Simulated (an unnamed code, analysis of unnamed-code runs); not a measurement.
**monolayer YCl3 with Re_Y**

Question: what does Re_Y cost in monolayer YCl3, which spin state does it take, and where do its states lie against the vacuum level? Model: a cell of 32 host atoms with 1 Y taken out and 1 Re put in, with vacuum above and below.

Method: plane-wave PAW DFT, PBE; supercells relaxed in a periodic cell with vacuum, the primitive cell and the final single points with the Coulomb interaction cut along the normal, in the unnamed code.

### Step 1. Set-up

The cell holds 32 atoms: 7 Y, 24 Cl and 1 Re. Its edges and angles: a = 13.959 Å, b = 13.959 Å, c = 33.000 Å, α = 90.0°, β = 90.0°, γ = 119.9°. It derives from YCl3 (YCl3 monolayer (from C2/m)), repeated 2×2×1. Vacuum lies along c. Nearest the centre at fractional (0.519, 0.352, 0.500): Re18 at 0.00 Å, Cl6 at 2.66 Å, Cl27 at 2.66 Å, Cl23 at 2.66 Å, Cl20 at 2.66 Å, Cl32 at 2.66 Å, Cl5 at 2.66 Å, Y9 at 4.03 Å.

Structure file:

```xyz
32
Lattice="13.9585 -0.0168 0.0000 -6.9537 12.1032 0.0000 0.0000 0.0000 33.0000" Properties=species:S:1:pos:R:3
Y     4.7853    0.2248   16.5000
Y    -2.1838    4.2638   16.5000
Cl   -0.0142   -0.0245   17.9989
Cl   -0.0028    4.5150   17.9981
Cl    3.9189    2.2421   17.9981
Cl    2.6156    4.5131   15.0011
Cl   -1.3175    2.2465   15.0019
Cl    2.6042   -0.0264   15.0019
Y     1.3084    6.2764   16.5000
Y    -5.6607   10.3154   16.5000
Cl   -3.4910    6.0271   17.9989
Cl   -3.4796   10.5666   17.9981
Cl    0.4421    8.2937   17.9981
Cl   -0.8612   10.5647   15.0011
Cl   -4.7943    8.2981   15.0019
Cl   -0.8726    6.0252   15.0019
Y    11.7645    0.2164   16.5000
Re    4.7954    4.2554   16.5000
Cl    6.9650   -0.0329   17.9989
Cl    6.9765    4.5066   17.9981
Cl   10.8982    2.2337   17.9981
Cl    9.5949    4.5047   15.0011
Cl    5.6618    2.2381   15.0019
Cl    9.5835   -0.0348   15.0019
Y     8.2877    6.2680   16.5000
Y     1.3186   10.3070   16.5000
Cl    3.4882    6.0187   17.9989
Cl    3.4997   10.5582   17.9981
Cl    7.4213    8.2853   17.9981
Cl    6.1181   10.5563   15.0011
Cl    2.1849    8.2897   15.0019
Cl    6.1066    6.0168   15.0019
```

The cell's shortest repeat is 14.0 Å.

### Step 2. The perfect sheet

One layer is cut from the bulk crystal and relaxed, atoms and in-plane cell, with the Coulomb interaction cut along the normal so that the layer doesn't feel its images.

cell/input.yaml reads:

```yaml
crystal:
  lattice:
    - [6.900181, 0.0, 0.0]
    - [-3.430243, 5.987147, 0.0]
    - [0.0, 0.0, 26.970055]
  atoms:
    - { symbol: "Y", position: [0.705377, 0.037377, 0.5] }
    - { symbol: "Y", position: [0.037377, 0.705377, 0.5] }
    - { symbol: Cl, position: [0.0, 0.0, 0.5550621] }
    - { symbol: Cl, position: [0.3833346, 0.7413346, 0.5535016] }
    - { symbol: Cl, position: [0.7413346, 0.3833346, 0.5535016] }
    - { symbol: Cl, position: [0.742754, 0.742754, 0.4449379] }
    - { symbol: Cl, position: [0.0014194, 0.3594194, 0.4464984] }
    - { symbol: Cl, position: [0.3594194, 0.0014194, 0.4464984] }
  periodic: [true, true, false]
basis:
  ecutwfc: 420
  xc_grid: 2
hamiltonian:
  xc: pbe
kpoints:
  mp_grid: { grid: [6, 6, 1] }
scf:
  occupations: { method: fermi_dirac, width: 0.02 }
  max_iter: 60
relax:
  f_tol: 0.005
  max_steps: 60
  cell: {}
output:
  forces: true
checkpoint:
  write: "../cell.run"
  compress: false
  write_wavefunctions: false
  write_every: 100000
```

Command:

```
> dft run input.yaml --threads 4 --pin off --max-ram 9420MiB --backend cpu --events-out ev --progress --plain --runs-dir out
```

Numbers of over 12 decimals in the logs are rounded to 6 here.

What it wrote:

```text
[... repeated set-up lines and file paths are left out, and long positions are rounded to six places ...]
Warning: crystal.periodic: the lattice vector that does not repeat stood 0.000° off the slab's normal, 26.970 Å along it as the deck builds it. [...]
crystal.periodic: the lattice vector that does not repeat stood 0.000° off the slab's normal, 26.970 Å along it as the deck builds it. [...]
Engine: dft, aarch64-unknown-linux-gnu
Pseudopotentials: kind: paw
Pseudopotential: Y, paw, valence charge 11, recommended cutoff 420 eV (normal), Y.paw
Pseudopotential: Cl, paw, valence charge 7, recommended cutoff 420 eV (normal), Cl.paw
Functional definition: PBE
  parameter kappa = 0.804
  parameter beta = 0.066725
  exchange = pbe_x(kappa = kappa, mu = beta*pi^2/3)
  correlation = pbe_c(beta = beta)
Crystal: 8 atoms, lattice volume = 1228.635 Å³
Basis set: ecut = 420 eV, 24027 PW (Γ), exchange–correlation on 96×96×400 points (8 copies of the dense FFT grid, shifted against one another)
Bands: 40, of which v1, the nominal top of the filled ones, is band 32 counted from 1 (31 counted from 0)
Symmetry: 4 space group operations
Space group: C2/m (ITA 12), of the structure as read, at distance tolerance 1.1e-4 Å
k-points: 13 of 36
Non-local potential: Y, projectors of the file, l = 0: 3, l = 1: 2, l = 2: 2, l = 3: 1
Non-local potential: Cl, projectors of the file, l = 0: 2, l = 1: 2, l = 2: 2
PAW form: soft (Blöchl's): semilocal exchange-correlation on the pseudo side does not see the compensation charge
PAW one-centre angular grid: Y, 590 points (default); XC on 64 Gauss nodes
PAW one-centre angular grid: Cl, 110 points (default); XC on 64 Gauss nodes
Initial density: superposition of atomic densities (neutral atoms: chi_scale 0, normalization atom), corrected by the library's trained network
Initial wavefunctions: pseudopotential atomic-orbital guess
Functional: x = pbe(κ = 0.804, μ = 0.219515), c = pbe(β = 0.066725)
SCF iter   1: F=—  HF=-14192.756429 eV  |F-HF|=—  |Δ(HF+E_count)|=         —  Δρ=3.59e-4  dr2=1.63e-3  ethr=1.77e-3  ⟨swp⟩=11.2  Hψ=3162  notcnv=0
preconditioner: auto → Resta (q_TF=auto, 1.667 Å⁻¹)  ε∞=1.6  [insulator: Δε(μ)=4.999 eV  Ē_g=9.860 eV  σ=0.020 eV  W_gap=1.00  n_scr=92 (ndim 8)  ℏωp=7.3 eV  f_vac=0.781  D(μ)=0.00/eV (n_scr^D=0)  ε∞_Penn≈1.6  vacuum switching on, ρ_ref=7.1e-3 e/Å³]
SCF iter   2: F=—  HF=-14192.756022 eV  |F-HF|=—  |Δ(HF+E_count)|=   4.08e-4  Δρ=1.75e-4  dr2=3.21e-4  ethr=2.55e-6  ⟨swp⟩=3.5  Hψ=1402  notcnv=0  defer=26
SCF iter   3: F=—  HF=-14192.756255 eV  |F-HF|=—  |Δ(HF+E_count)|=   2.33e-4  Δρ=8.60e-5  dr2=6.63e-5  ethr=5.02e-7  ⟨swp⟩=2.6  Hψ=951  notcnv=0  defer=26
[...]
relax step   5: F+E_penalty+E_count = -14192.84149476 eV  Δ(F+E_penalty+E_count) = -7.872e-5 eV  max|allowed force component| = 3.168e-3 eV/Å  Δτ_max = 0.0000 Å  P = -0.004 N/m  Ω = 1255.223 Å³  fix = [c, alpha, beta]  reactions: c -0.000 N/m; alpha -0.000, beta -0.000 N/m/rad  stress off target by 6.73e-3 N/m on what of the cell is left free  SCF on the basis re-selected at this cell (its energy is not comparable with the rows above)  (5 SCF iters)
basis re-selected at this cell: Δ(F+E_penalty+E_count) = -7.872e-5 eV, ΔP = +0.000 N/m vs the last step (what re-selecting the basis moved, of the pressure what is left beyond the Pulay correction that the steps carried, after the strain that the cell walked [...]
SCF converged after 5 iterations
Free energy (F): -14192.841495 eV
Harris-Foulkes:  -14192.841495 eV  (|F-HF|=5.12e-9)
Internal energy: -14192.841495 eV  (E = F + TS)
E sigma→0 (E₀):  -14192.841495 eV
Fermi energy:    -5.825689 eV
--- Per-component energies (eV) ---
  E_band       = -1123.382631
  E_kinetic    = 1573.534308
  E_local      = -55422.511998  (includes V_loc(G=0)·N_el)
  E_nonlocal   = 269.291400
  E_hartree    = 26837.196034
  E_xc         = -990.342138
  E_vxc        = -1131.121629  (∫ρ·V_xc dr)
  E_paw        = -9605.983204  (= ΣΔE_a)
  E_vpaw       = -86.967737  (= ΣTr[D̂ρ^β])
  E_aug_tail   = 0.000545  (compensation charges beyond the density's cutoff)
  E_ewald      = 23145.973558
  E_smearing   = -0.000000  (= −TS)
  E_closure    = -0.000000  (closes the sum)
  Σ components = -14192.841495   (vs F -14192.841495, Δ=0.00e0)
--- Forces (eV/Å), atoms counted from 1 ---
  atom   1  Y      0.00023994    -0.00013906     0.00000000
  atom   2  Y     -0.00023994     0.00013906     0.00000000
  atom   3  Cl    -0.00057646    -0.00099464    -0.00241855
  atom   4  Cl    -0.00123493     0.00155696    -0.00316803
  atom   5  Cl     0.00196485    -0.00029752    -0.00316803
  atom   6  Cl     0.00057646     0.00099464     0.00241855
  atom   7  Cl    -0.00196485     0.00029752     0.00316803
  atom   8  Cl     0.00123493    -0.00155696     0.00316803
  max |Σ_I F_I| component: 0.00e0 eV/Å
--- 2D stress c σ (N/m, compression-positive) ---
       -0.002340      -0.002542       0.000000
       -0.002542      -0.005253       0.000000
        0.000000       0.000000      -0.000000
  P = ½ c Tr σ = -0.0038 N/m
--- Relaxed structure (4 steps of the walk, 4 accepted, 1 SCFs on fresh bases) ---
  F+E_penalty+E_count = -14192.84149476 eV   max|allowed force component| = 3.168e-3 eV/Å   (the final SCF, on the basis selected at the relaxed cell)
  cell:  # Å, volume = 1255.2229 Å³
    - [6.979256, -0.00839215, 0]
    - [-3.476835, 6.051587, 0]
    - [0, 0, 29.740111461662]
  atoms:
    - { symbol: Y, position: [0.704632, 0.038122, 0.453429] }
    - { symbol: Y, position: [0.038122, 0.704632, 0.453429] }
    - { symbol: Cl, position: [-0.004057, -0.004057, 0.503829] }
    - { symbol: Cl, position: [0.371534, 0.746597, 0.503804] }
    - { symbol: Cl, position: [0.746597, 0.371534, 0.503804] }
    - { symbol: Cl, position: [0.746811, 0.746811, 0.403029] }
    - { symbol: Cl, position: [-0.003843, 0.371220, 0.403054] }
    - { symbol: Cl, position: [0.371220, -0.003843, 0.403054] }
```

It took 51 s on 4 threads of Arm Neoverse V1, shared host; peak memory 1.9 GiB; 3.3 min of CPU time.

The in-plane vectors went from 6.900 and 6.900 Å, as in the bulk, to 6.979 and 6.979 Å; the layer is 3.00 Å thick between its outer atoms.

### Step 3. Does the sheet stay flat and symmetric?

The defect-free supercell is relaxed from atoms displaced by 0.08 Å at random. A buckling or a charge-density wave of the sheet itself would otherwise be counted to the defect.

pristine.relax/input.yaml reads:

```yaml
crystal:
  lattice:
    - [13.9585118253, -0.0167843072, 0.0]
    - [-6.9536694176, 12.1031737871, 0.0]
    - [0.0, 0.0, 15.0]
  atoms:
    - { symbol: "Y", position: [0.352316121, 0.019060879, 0.5] }
    - { symbol: "Y", position: [0.019060879, 0.352316121, 0.5] }
    - { symbol: Cl, position: [-0.0020282983, -0.0020282983, 0.5999265793] }
    - { symbol: Cl, position: [0.1857672228, 0.3732984187, 0.599876373] }
    - { symbol: Cl, position: [0.3732984187, 0.1857672228, 0.599876373] }
    - { symbol: Cl, position: [0.3734052983, 0.3734052983, 0.4000734207] }
    - { symbol: Cl, position: [-0.0019214187, 0.1856097772, 0.400123627] }
    - { symbol: Cl, position: [0.1856097772, -0.0019214187, 0.400123627] }
    - { symbol: "Y", position: [0.352316121, 0.519060879, 0.5] }
    - { symbol: "Y", position: [0.019060879, 0.852316121, 0.5] }
    - { symbol: Cl, position: [-0.0020282983, 0.4979717017, 0.5999265793] }
    - { symbol: Cl, position: [0.1857672228, 0.8732984187, 0.599876373] }
    - { symbol: Cl, position: [0.3732984187, 0.6857672228, 0.599876373] }
    - { symbol: Cl, position: [0.3734052983, 0.8734052983, 0.4000734207] }
    - { symbol: Cl, position: [-0.0019214187, 0.6856097772, 0.400123627] }
    - { symbol: Cl, position: [0.1856097772, 0.4980785813, 0.400123627] }
    - { symbol: "Y", position: [0.852316121, 0.019060879, 0.5] }
    - { symbol: "Y", position: [0.519060879, 0.352316121, 0.5] }
    - { symbol: Cl, position: [0.4979717017, -0.0020282983, 0.5999265793] }
    - { symbol: Cl, position: [0.6857672228, 0.3732984187, 0.599876373] }
    - { symbol: Cl, position: [0.8732984187, 0.1857672228, 0.599876373] }
    - { symbol: Cl, position: [0.8734052983, 0.3734052983, 0.4000734207] }
    - { symbol: Cl, position: [0.4980785813, 0.1856097772, 0.400123627] }
    - { symbol: Cl, position: [0.6856097772, -0.0019214187, 0.400123627] }
    - { symbol: "Y", position: [0.852316121, 0.519060879, 0.5] }
    - { symbol: "Y", position: [0.519060879, 0.852316121, 0.5] }
    - { symbol: Cl, position: [0.4979717017, 0.4979717017, 0.5999265793] }
    - { symbol: Cl, position: [0.6857672228, 0.8732984187, 0.599876373] }
    - { symbol: Cl, position: [0.8732984187, 0.6857672228, 0.599876373] }
    - { symbol: Cl, position: [0.8734052983, 0.8734052983, 0.4000734207] }
    - { symbol: Cl, position: [0.4980785813, 0.6856097772, 0.400123627] }
    - { symbol: Cl, position: [0.6856097772, 0.4980785813, 0.400123627] }
basis:
  ecutwfc: 420
  xc_grid: 2
hamiltonian:
  xc: pbe
kpoints:
  mp_grid: { grid: [1, 1, 1] }
scf:
  occupations: { method: fermi_dirac, width: 0.01 }
  max_iter: 60
output:
  forces: true
relax:
  f_tol: 0.015
  max_steps: 100
  random_displacement: { amplitude: 0.08, seed: 3615 }
```

What it wrote:

```text
[...]
Crystal: 32 atoms, lattice volume = 2532.384 Å³
Basis set: ecut = 420 eV, 49549 PW (Γ), exchange–correlation on 192×192×216 points (8 copies of the dense FFT grid, shifted against one another)
Bands: 160, of which v1, the nominal top of the filled ones, is band 128 counted from 1 (127 counted from 0)
Symmetry: 1 space group operations
k-points: 1
[...]
SCF iter   1: F=—  HF=-56770.657721 eV  |F-HF|=—  |Δ(HF+E_count)|=         —  Δρ=5.12e-4  dr2=8.08e-3  ethr=1.77e-3  ⟨swp⟩=6.0  Hψ=592  notcnv=0  defer=7
[...]
SCF iter   6: F=-56770.674883 eV  HF=-56770.674883 eV  |F-HF|=2.43e-7  |Δ(HF+E_count)|=   5.52e-6  Δρ=1.76e-6  dr2=1.39e-7  ethr=6.02e-10  ⟨swp⟩=2.0  Hψ=424  notcnv=0
SCF 1 converged in 6 iterations: F = -56770.674883 eV  dr2 = 1.39e-7
[...]
- { symbol: Cl, position: [-0.003053, -0.002053, 0.600114] }
    - { symbol: Cl, position: [0.185250, 0.373887, 0.600266] }
    - { symbol: Cl, position: [0.372487, 0.185709, 0.599911] }
    - { symbol: Cl, position: [0.372641, 0.373518, 0.400291] }
    - { symbol: Cl, position: [-0.002241, 0.186034, 0.400451] }
    - { symbol: Cl, position: [0.184522, -0.001994, 0.400152] }
    - { symbol: Y, position: [0.351888, 0.519335, 0.500285] }
    - { symbol: Y, position: [0.017972, 0.852342, 0.500060] }
    - { symbol: Cl, position: [-0.002760, 0.498311, 0.600030] }
    - { symbol: Cl, position: [0.184690, 0.873276, 0.599888] }
[...]
- { symbol: Y, position: [0.851649, 0.019474, 0.500093] }
    - { symbol: Y, position: [0.518277, 0.352209, 0.500045] }
[...]
- { symbol: Y, position: [0.851545, 0.519097, 0.499915] }
    - { symbol: Y, position: [0.518420, 0.852620, 0.500070] }
[...]
- { symbol: Cl, position: [0.872213, 0.685651, 0.599808] }
    - { symbol: Cl, position: [0.872512, 0.873695, 0.400138] }
    - { symbol: Cl, position: [0.497532, 0.685845, 0.400342] }
    - { symbol: Cl, position: [0.684755, 0.497794, 0.400026] }
[key lines of the parts left out:]
SCF converged after 5 iterations
Free energy (F): -56771.338140 eV
Fermi energy:    -2.204088 eV
```

It took 31 s on 4 threads; peak memory 1.8 GiB; 2 min of CPU time.

At the zone centre alone the symmetric supercell lies within 1 meV an atom of the primitive cell's dense mesh.

It returns to the energy of the symmetric cell, so the symmetric sheet is kept as the host.

### Step 4. Band edges against the vacuum level

With the interaction cut along the normal, the potential far from the sheet is the zero of energy, so band edges and defect states of different cells share one scale, as long as a cell has no dipole along the normal.

host/input.yaml reads:

```yaml
crystal:
  lattice:
    - [6.9792559126, -0.0083921536, 0.0]
    - [-3.4768347088, 6.0515868935, 0.0]
    - [0.0, 0.0, 33.0]
  atoms:
    - { symbol: "Y", position: [0.7046322419, 0.0381217581, 0.5] }
    - { symbol: "Y", position: [0.0381217581, 0.7046322419, 0.5] }
    - { symbol: Cl, position: [-0.0040565965, -0.0040565965, 0.5454211724] }
    - { symbol: Cl, position: [0.3715344456, 0.7465968374, 0.5453983513] }
    - { symbol: Cl, position: [0.7465968374, 0.3715344456, 0.5453983513] }
    - { symbol: Cl, position: [0.7468105965, 0.7468105965, 0.4545788276] }
    - { symbol: Cl, position: [-0.0038428374, 0.3712195544, 0.4546016487] }
    - { symbol: Cl, position: [0.3712195544, -0.0038428374, 0.4546016487] }
  periodic: [true, true, false]
basis:
  ecutwfc: 420
  xc_grid: 2
hamiltonian:
  xc: pbe
kpoints:
  mp_grid: { grid: [2, 2, 1] }
  band_path: { path: [VBM, CBM], npoints: 1 }
scf:
  occupations: { method: fixed }
  max_iter: 60
output:
  forces: true
  eigenvalues: true
  write_potential: true
  volumetric_format: npy
```

What it wrote:

```text
[...]
Crystal: 8 atoms, lattice volume = 1392.811 Å³
Basis set: ecut = 420 eV, 27281 PW (Γ), exchange–correlation on 96×96×450 points (8 copies of the dense FFT grid, shifted against one another)
Bands: 40, of which v1, the nominal top of the filled ones, is band 32 counted from 1 (31 counted from 0)
Symmetry: 4 space group operations
[...]
k-points: 3 of 4
[...]
SCF iter   1: F=—  HF=-14192.834258 eV  |F-HF|=—  |Δ(HF+E_count)|=         —  Δρ=3.47e-4  dr2=1.61e-3  ethr=1.77e-3  ⟨swp⟩=6.3  Hψ=583  notcnv=0  defer=16
[...]
SCF iter   6: F=-14192.834544 eV  HF=-14192.834544 eV  |F-HF|=4.28e-8  |Δ(HF+E_count)|=   1.43e-6  Δρ=8.21e-7  dr2=1.80e-8  ethr=1.56e-10  ⟨swp⟩=28.7  Hψ=1338  notcnv=0
SCF 1 converged in 6 iterations: F = -14192.834544 eV  dr2 = 1.80e-8
[...]
NSCF: frozen V_eff on 13 k-points
[...]
WARN: The output density's exchange-correlation potential varies sharply where the density is thin. Do not read a vacuum level from v_tot or v_xc, or from such a field of the output density. [...]
SCF converged after 6 iterations
Free energy (F): -14192.834544 eV
[...]
Internal energy: -14192.834544 eV  (E = F + TS)
E sigma→0 (E₀):  -14192.834544 eV
Fermi energy:    -8.386608 eV
[...]
--- Forces (eV/Å), atoms counted from 1 ---
  atom   1  Y      0.00023313    -0.00013511     0.00000000
  atom   2  Y     -0.00023313     0.00013511    -0.00000000
  atom   3  Cl    -0.00035611    -0.00061444     0.00023309
  atom   4  Cl    -0.00101383     0.00117809    -0.00053735
  atom   5  Cl     0.00152621    -0.00029402    -0.00053735
  atom   6  Cl     0.00035611     0.00061444    -0.00023309
  atom   7  Cl    -0.00152621     0.00029402     0.00053735
  atom   8  Cl     0.00101383    -0.00117809     0.00053735
  max |Σ_I F_I| component: 0.00e0 eV/Å
--- Band table (eV) ---
[...]
[... further k-points left out ...]
```

Wall time 27 s (4 threads); peak memory 1.6 GiB.

The band edges were searched for over the zone, on the density of this mesh. The valence top lies 8.39 eV and the conduction bottom 3.27 eV below the vacuum level: a gap of 5.12 eV.

[end of part 1 of 3]

[Logs are printed without paths, hosts, clocks, repeated set-up lines and the standing remarks that a program may print on its own settings, such as how far it seeks lower states.]

[Hosts, paths, dates, database ids (printed as entryN), source tags and the programs' standing remarks are cut or masked in the printed files.]

[Maps of the electrostatic potential energy from the unnamed code leave out the sawtooth potential of an applied field or a dipole correction, so their vacuum need not be flat.]
